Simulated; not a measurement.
# NaNbO3 (R-3): G0W0 under other settings

A base run on NaNbO3 (R-3), then changed inputs.

Calculated with an electronic-structure code; G0W0 on LDA, plane waves, PAW.

## Step 1: Starting point

The structure is trigonal, space group R-3 (No. 148). Conventional cell: a = 5.335 Å, b = 5.335 Å, c = 15.611 Å, α = 90.00°, β = 90.00°, γ = 120.00°. Na has 6 O at 2.37 to 2.46 Å nearest. Nb has 6 O at 1.89 to 2.11 Å nearest. O has 2 Nb at 1.89 to 2.11 Å and 2 Na at 2.37 to 2.46 Å nearest. Farther neighbours and most contacts between anions are not listed.

Geometry: measured cell, ions relaxed with LDA. The runs that relaxed it are not among those shown. The default PAW set here is soft_2. Its files were made with PBE.

## Step 2: The base run: 4×4×4 mesh, 703 empty bands, screening to 180 eV, plasmon pole

G0W0 replaces the xc potential by the self-energy, built once from these orbitals. Only a window of levels is corrected, while the sums run over the empty bands that the input names.

input.yaml reads:

```yaml
crystal:
  lattice:
    - [2.6675, 1.5400818431, 5.2036666667]
    - [-2.6675, 1.5400818431, 5.2036666667]
    - [0.0, -3.0801636861, 5.2036666667]
  atoms:
    - { symbol: Na, position: [0.3582440726, 0.3582440726, 0.3582440726] }
    - { symbol: Na, position: [0.6417559274, 0.6417559274, 0.6417559274] }
    - { symbol: Nb, position: [0.149572231, 0.149572231, 0.149572231] }
    - { symbol: Nb, position: [0.850427769, 0.850427769, 0.850427769] }
    - { symbol: O, position: [0.5598637174, 0.9713129731, 0.1832226027] }
    - { symbol: O, position: [0.1832226027, 0.5598637174, 0.9713129731] }
    - { symbol: O, position: [0.9713129731, 0.1832226027, 0.5598637174] }
    - { symbol: O, position: [0.4401362826, 0.0286870269, 0.8167773973] }
    - { symbol: O, position: [0.8167773973, 0.4401362826, 0.0286870269] }
    - { symbol: O, position: [0.0286870269, 0.8167773973, 0.4401362826] }
kpoints:
  mp_grid: { grid: [4, 4, 4] }
hamiltonian:
  xc: lda
scf:
  occupations: { method: fixed }
gw:
  n_empty_bands: 703
  ecut_chi: 180.0
  qp_bands: [v3, c3]
  qp_kpoints: band_edges
  screening: { model: godby_needs }
```

Command:

```sh
$ dft run input.yaml --threads 3 --pin off --max-ram 92160MiB --backend cuda --events-out ev --progress --plain --runs-dir out --devices 1 --max-vram 13GiB
```

Numbers of over 12 decimals in the logs are rounded to 6 here.

What it wrote:

```text
GPUs: using 1 of 1 available (devices: 1).
Engine: dft, x86_64-unknown-linux-gnu
Pseudopotentials: kind: paw
Pseudopotential: Na, paw, valence charge 9, recommended cutoff 420 eV (normal), Na.paw
Pseudopotential: Nb, paw, valence charge 13, recommended cutoff 420 eV (normal), Nb.paw
Pseudopotential: O, paw, valence charge 6, recommended cutoff 420 eV (normal), O.paw
Functional definition: SPW92
  exchange = slater_x
  correlation = pw_c
device memory: the entry about to start is reckoned to put 3.5 GiB on a device that reports 66.3 GiB free (of which the cap on the GPU budget leaves the run 13.0 GiB)
GPU FFT provider: cuFFT
GPU libraries: cuBLAS 13.8.2, cuFFT 12.4.0, cuSOLVER 12.3.4
Crystal: 10 atoms, lattice volume = 128.265 Å³
Basis set: ecut = 420 eV, 2489 PW (Γ)
Bands: 50, of which v1, the nominal top of the filled ones, is band 40 counted from 1 (39 counted from 0)
Symmetry: 6 space group operations
Space group: R-3 (ITA 148), of the structure as read, at distance tolerance 5.0e-5 Å
k-points: 14 of 64
Non-local potential: Na, projectors of the file, l = 0: 3, l = 1: 2, l = 2: 1
Non-local potential: Nb, projectors of the file, l = 0: 3, l = 1: 2, l = 2: 2, l = 3: 1
Non-local potential: O, projectors of the file, l = 0: 2, l = 1: 2, l = 2: 1
PAW form: soft (Blöchl's): semilocal exchange-correlation on the pseudo side does not see the compensation charge
PAW frozen core: Na, regenerated for the run's functional, and the local potential with it (the file was generated under x = pbe(κ = 0.804, μ = 0.219515), c = pbe(β = 0.066725))
PAW frozen core: Nb, regenerated for the run's functional, and the local potential with it (the file was generated under x = pbe(κ = 0.804, μ = 0.219515), c = pbe(β = 0.066725))
PAW frozen core: O, regenerated for the run's functional, and the local potential with it (the file was generated under x = pbe(κ = 0.804, μ = 0.219515), c = pbe(β = 0.066725))
PAW one-centre angular grid: Na, 110 points (default); XC on 64 Gauss nodes
PAW one-centre angular grid: Nb, 590 points (default); XC on 64 Gauss nodes
PAW one-centre angular grid: O, 110 points (default); XC on 64 Gauss nodes
Initial density: superposition of atomic densities (neutral atoms: chi_scale 0, normalization atom), corrected by the library's trained network
Initial wavefunctions: pseudopotential atomic-orbital guess
GPU buffer pool allocated for 91125 grid points (all kernels)
GPU transforms: local potential and band sums: pruned to the plane-wave sphere, on 45×45×45
Functional: x = slater, c = lda
SCF iter   1: F=—  HF=-15160.517853 eV  |F-HF|=—  |Δ(HF+E_count)|=         —  Δρ=1.88e-2  dr2=4.06e-1  ethr=1.77e-3  ⟨swp⟩=5.0  Hψ=2379  notcnv=0  defer=108
[...]
NSCF: frozen V_eff on 1 k-points
SCF converged after 7 iterations
Free energy (F): -15160.417861 eV
Harris-Foulkes:  -15160.417861 eV  (|F-HF|=4.34e-9)
Internal energy: -15160.417861 eV  (E = F + TS)
E sigma→0 (E₀):  -15160.417861 eV
Fermi energy:    5.516099 eV
--- Per-component energies (eV) ---
  E_band       = -816.337478
  E_kinetic    = 2077.824492
  E_local      = -6810.773321  (includes V_loc(G=0)·N_el)
  E_nonlocal   = 770.935058
  E_hartree    = 2374.898247
  E_xc         = -861.249282
  E_vxc        = -1085.263614  (∫ρ·V_xc dr)
  E_paw        = -7298.687437  (= ΣΔE_a)
  E_vpaw       = -518.869938  (= ΣTr[D̂ρ^β])
  E_aug_tail   = 0.014990  (compensation charges beyond the density's cutoff)
  E_ewald      = -5415.095306
  E_core_change = 1.714698  (= ΣΔE_core)
  E_smearing   = -0.000000  (= −TS)
  E_closure    = 0.000000  (closes the sum)
  Σ components = -15160.417861   (vs F -15160.417861, Δ=0.00e0)
--- Band table (eV; the first three rows and the last of 14) ---
  k-point 0: bands = [... 36 lower, 5.1226, 5.3739, 5.3739, 5.4291, 10.1656, 10.1669, 10.5516, 10.5516, ... 6 higher]
  k-point 1: bands = [... 36 lower, 5.1082, 5.2212, 5.3976, 5.4650, 9.9043, 10.0251, 10.3304, 10.4863, ... 6 higher]
  k-point 2: bands = [... 36 lower, 5.1385, 5.2407, 5.3858, 5.5123, 9.7072, 9.9797, 10.1539, 10.4662, ... 6 higher]
  k-point 13: bands = [... 36 lower, 5.1398, 5.4091, 5.4153, 5.4153, 9.9622, 10.4435, 10.5495, 10.5495, ... 6 higher]
--- G₀W₀: ω_p = 29.3257 eV, 64 q-points, 703 empty bands' worth ---
  eigenvalues of the whole cell's RPA ε∞ on this k-mesh (on a slab, of 1 + 4πα/V) = 2.8322, 4.4015, 4.4015; static W/v taken at q = 0 is 0.255731
  GN-PPA: 12784716/31764141 pairs with Re ω̃² < 0 across q-mesh
  bands read: the sum over 743 bands ends inside a degenerate multiplet in 1 slot, whose members it reads at an even weight; the widest, k=13: bands 743 to 744 (counted from 1) at 1/2 each
  gw.qp_kpoints: band_edges: 14 of 14 stored k-points solved, in 1 pass; an edge of the gap read off the rows below is read off those points alone
    ik  band        ε_KS         Σx   Σc(E_QP)       V_xc       Z   E_QP_lin       E_QP  E_QP is
     0    38      5.3739   -25.9050     4.2950   -20.9729  0.7763     4.7344     4.7368  root
     0    39      5.3739   -25.9050     4.2950   -20.9729  0.7763     4.7344     4.7368  root
     0    40      5.4291   -25.6346     4.2643   -20.7493  0.7744     4.8058     4.8080  root
     0    41     10.1656   -13.7563    -5.2970   -20.5836  0.8052    11.7087    11.6957  root
     0    42     10.1669   -13.3484    -4.9637   -19.8007  0.8061    11.6687    11.6555  root
     0    43     10.5516   -14.6179    -4.9768   -21.1536  0.7988    12.1210    12.1105  root
     1    38      5.2212   -25.2843     4.2883   -20.3255  0.7762     4.5479     4.5506  root
     1    39      5.3976   -25.7219     4.2771   -20.8107  0.7757     4.7612     4.7635  root
[...]
13    40      5.4153   -25.9956     4.2895   -21.0775  0.7764     4.7845     4.7868  root
    13    41      9.9622   -13.2855    -5.2319   -20.0063  0.8089    11.4631    11.4512  root
    13    42     10.4435   -13.8498    -5.0562   -20.4197  0.8021    11.9754    11.9572  root
    13    43     10.5495   -14.6979    -4.9371   -21.1953  0.7983    12.1209    12.1098  root
```

The job ended after 2.6 min (1 × NVIDIA H100 80GB HBM3 (shared by 6 runs) with 3 threads of AMD EPYC 7R13 (Zen 3), shared host; peak memory 5.7 GiB; 5.6 min of CPU time).

This step gave:

- bands summed: 743
- plasmon-pole fit frequency: 29.33 eV
- RPA ε∞ on this mesh (eigenvalues): 2.832, 4.402, 4.402
- plane waves in the screening matrix: 713
- q-points in the mesh: 64
- G0W0 gap on the mesh: 6.209 eV
- k of the valence top: 0, -0.5, -0.5
- k of the conduction bottom: 0, -0.5, -0.5
- starting gap on the mesh: 4.129 eV
- Z at the valence top: 0.7748
- Z at the conduction bottom: 0.8100
- least direct G0W0 gap on the computed points: 6.209 eV

The gap on the mesh goes from 4.13 eV to 6.21 eV, a correction of +2.08 eV. Between the two edge states, bare exchange in place of the xc potential would open the gap by 11.25 eV, and correlation takes back 9.17 eV.

## Step 3: Variant: plasmon pole at a typed frequency

Edit input.yaml of step 2 so:

```diff
@@ -23,4 +23,4 @@
 gw:
-  n_empty_bands: 703
-  ecut_chi: 180.0
+  n_empty_bands: 291
+  ecut_chi: 100
   qp_bands: [v3, c3]
@@ -28 +28,2 @@
   screening: { model: godby_needs }
+  plasmon_pole_fit_frequency: 40
```

What it wrote:

```text
GPUs: using 1 of 1 available (devices: 1).
[...]
GPU FFT provider: cuFFT
GPU libraries: cuBLAS 13.8.2, cuFFT 12.4.0, cuSOLVER 12.3.4
Crystal: 10 atoms, lattice volume = 128.265 Å³
Basis set: ecut = 420 eV, 2489 PW (Γ)
Bands: 50, of which v1, the nominal top of the filled ones, is band 40 counted from 1 (39 counted from 0)
[... 1 set-up line as in the run before ...]
[...]
k-points: 14 of 64
[...]
GPU buffer pool allocated for 91125 grid points (all kernels)
[...]
SCF iter   1: F=—  HF=-15160.517853 eV  |F-HF|=—  |Δ(HF+E_count)|=         —  Δρ=1.88e-2  dr2=4.06e-1  ethr=1.77e-3  ⟨swp⟩=5.0  Hψ=2379  notcnv=0  defer=108
[...]
SCF iter   7: F=-15160.417861 eV  HF=-15160.417861 eV  |F-HF|=4.34e-9  |Δ(HF+E_count)|=   1.73e-7  Δρ=4.90e-6  dr2=3.00e-8  ethr=1.25e-10  ⟨swp⟩=8.9  Hψ=2613  notcnv=0
SCF 1 converged in 7 iterations: F = -15160.417861 eV  dr2 = 3.00e-8
[...]
NSCF: frozen V_eff on 14 k-points
[...]
G₀W₀ screening: q 1/14
[... further progress lines ...]
[...]
SCF converged after 7 iterations
Free energy (F): -15160.417861 eV
[...]
Internal energy: -15160.417861 eV  (E = F + TS)
E sigma→0 (E₀):  -15160.417861 eV
Fermi energy:    5.516099 eV
[...]
--- Band table (eV; the first three rows and the last of 14) ---
  k-point 0: bands = [... 36 lower, 5.1226, 5.3739, 5.3739, 5.4291, 10.1656, 10.1669, 10.5516, 10.5516, ... 6 higher]
  k-point 1: bands = [... 36 lower, 5.1082, 5.2212, 5.3976, 5.4650, 9.9043, 10.0251, 10.3304, 10.4863, ... 6 higher]
  k-point 2: bands = [... 36 lower, 5.1385, 5.2407, 5.3858, 5.5123, 9.7072, 9.9797, 10.1539, 10.4662, ... 6 higher]
  k-point 13: bands = [... 36 lower, 5.1398, 5.4091, 5.4153, 5.4153, 9.9622, 10.4435, 10.5495, 10.5495, ... 6 higher]
--- G₀W₀: ω_p = 40.0000 eV, 64 q-points, 291 empty bands' worth ---
[...]
GN-PPA: 1428294/5436831 pairs with Re ω̃² < 0 across q-mesh
[...]
0    38      5.3739   -25.9050     4.5066   -20.9729  0.7922     4.9475     4.9484  root
     0    39      5.3739   -25.9050     4.5066   -20.9729  0.7922     4.9475     4.9484  root
     0    40      5.4291   -25.6346     4.4628   -20.7493  0.7911     5.0056     5.0065  root
     0    41     10.1656   -13.7563    -5.0804   -20.5836  0.8192    11.9254    11.9124  root
     0    42     10.1669   -13.3484    -4.7585   -19.8007  0.8202    11.8733    11.8607  root
     0    43     10.5516   -14.6179    -4.7266   -21.1536  0.8148    12.3735    12.3606  root
     1    38      5.2212   -25.2843     4.4789   -20.3255  0.7922     4.7401     4.7412  root
     1    39      5.3976   -25.7219     4.4805   -20.8107  0.7918     4.9660     4.9668  root
[...]
13    40      5.4153   -25.9956     4.5020   -21.0775  0.7922     4.9984     4.9992  root
    13    41      9.9622   -13.2855    -5.0294   -20.0063  0.8228    11.6662    11.6537  root
    13    42     10.4435   -13.8498    -4.8345   -20.4197  0.8170    12.1937    12.1789  root
    13    43     10.5495   -14.6979    -4.6838   -21.1953  0.8144    12.3759    12.3630  root
```

Wall time 56 s (1 × NVIDIA H100 80GB HBM3 (shared by 6 runs) with 3 threads); peak memory 2 GiB; 2 min of CPU time.

The G0W0 gap on the mesh is 6.204 eV.

Against the base:

| setting | base | variant |
| --- | --- | --- |
| empty bands | 703 | 291 |
| screening cutoff (eV) | 180.0 | 100 |
| plasmon pole fit frequency | - | 40 |

| quantity | variant | base |
| --- | --- | --- |
| starting gap on the mesh | 4.129 | 4.129 |
| G0W0 gap on the mesh | 6.204 | 6.209 |
| least direct G0W0 gap on the computed points | 6.204 | 6.209 |
| Z at the valence top | 0.791 | 0.775 |
| Z at the conduction bottom | 0.824 | 0.810 |

## Step 4: What came out

```json
{
 "base": "6.21 eV, 2.6 min",
 "plasmon pole at a typed frequency": "6.20 eV, 56 s"
}
```

What this shows: Plasmon pole at a typed frequency: the gap moves by −0.01 eV and the time by a factor of 0.36. The variant differs from the base in empty bands, screening cutoff and plasmon pole fit frequency together, so the change can't be laid to one of them. All runs here use a coarse mesh and modest cutoffs; they test settings and are not final values. The many-body steps are scalar-relativistic: spin-orbit coupling is not in them.

[Paths, hosts, dates, memory and timing lines, banners, echoed tables and standing remarks are left out of the program output.]

[Logs are printed without paths, hosts, clocks, repeated set-up lines and the standing remarks that a program may print on its own settings, such as how far it seeks lower states.]

[Runs of the session that timed out or met a known fault of the program may be left out.]

[Cells called generated may have been cut or substituted from an entry of the Crystallography Open Database or the Materials Project.]

[Hosts, paths, dates, database ids (printed as entryN), source tags and the programs' standing remarks are cut or masked in the printed files.]
